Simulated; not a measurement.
# HfOs (Pm-3m): vibrational entropy S against temperature, fitted and tested on a withheld row

System: HfOs (Pm-3m), 1 Hf and 1 Os in the cell. Cell as run: a = 3.225, b = 3.225, c = 3.225 Å, angles 90.0, 90.0, 90.0°, 2 atoms. From the study “HfOs (Pm-3m): from the cell to its phonons”.

Method: DFT PBEsol, scalar-relativistic, plane waves, PAW; PAW set soft_1. Settings shared by all rows: cutoff 420 eV, 16×16×16 k-mesh, 4×4×4 q-mesh, Methfessel-Paxton occupations, smearing width 0.2 eV, PAW set soft 1. Spin-orbit coupling is left out, which can matter for the heavy elements here. These are harmonic frequencies at zero temperature: anharmonic shifts, linewidths and thermal expansion are left out.

Harmonic thermodynamic functions per atom, from the density of states. Interpolated from a 4×4×4 q mesh.

Computed values, one withheld:

```tsv
temperature (K)	vibrational entropy S (J/mol-atom/K)
0	0.00
50	2.87
100	11.65
200	25.88
300	35.36
400	42.31
500	47.77
600	52.26
700	56.07
800	59.38
900	62.30
1000	?
```

What vibrational entropy S should the row at temperature = 1000 K hold? Fit a suitable law to the other rows.

**Law.** At high temperature the harmonic entropy is S = 3R [ln(T/θ₀) + 1] + b/T², with kθ₀ the geometric mean of ħω, so S − 3R ln T is a straight line in 1/T² (3R = 24.943 J/(mol K), T in K). Only rows from 300 K up are used. In symbols, S − 3R ln T = c0 + c1 (10⁴/T²), with vibrational entropy S in J/mol-atom/K.

**Fit.** Least squares on 7 rows: the means are 0.0413953 for 10⁴/T² and -107.237 for S − 3R ln T; the sums about the means are Sxx = 0.00744136 and Sxy = 0.0348391. So c1 = Sxy/Sxx = 4.6818 and c0 = -107.237 − c1 × 0.0413953 = -107.431.

```tsv
temperature (K)	10⁴/T²	S − 3R ln T	computed	fit	computed − fit
300	0.11111	-106.9117	35.36	35.361	-0.001
400	0.0625	-107.1375	42.31	42.309	0.001
500	0.04	-107.2435	47.77	47.770	0.000
600	0.027778	-107.3012	52.26	52.260	0.000
700	0.020408	-107.3362	56.07	56.071	-0.001
800	0.015625	-107.3569	59.38	59.379	0.001
900	0.012346	-107.3749	62.30	62.302	-0.002
```

The intercept is 3R (1 − ln θ₀), so θ₀ = exp(1 − c0/3R) = 202 K, or 140 cm⁻¹.

**Prediction.** At temperature = 1000 K, 10⁴/T² = 0.01, the fit gives S − 3R ln T = -107.3842, so the law predicts 64.919 J/mol-atom/K. The computed value is 64.91 J/mol-atom/K, 0.009 below the prediction (under 0.1 % of it). The row lies beyond the fitted rows, so this is an extrapolation.

Run time: 15 min on 4 threads of Arm Neoverse V1, shared host (DFPT phonons, PBEsol, HfOs, 2 atoms, k-mesh 16×16×16, cutoff 420 eV, q-mesh 4×4×4).

[Logs are printed without paths, hosts, clocks, repeated set-up lines and the standing remarks that a program may print on its own settings, such as how far it seeks lower states.]

[Hosts, paths, dates, database ids (printed as entryN), source tags and the programs' standing remarks are cut or masked in the printed files.]
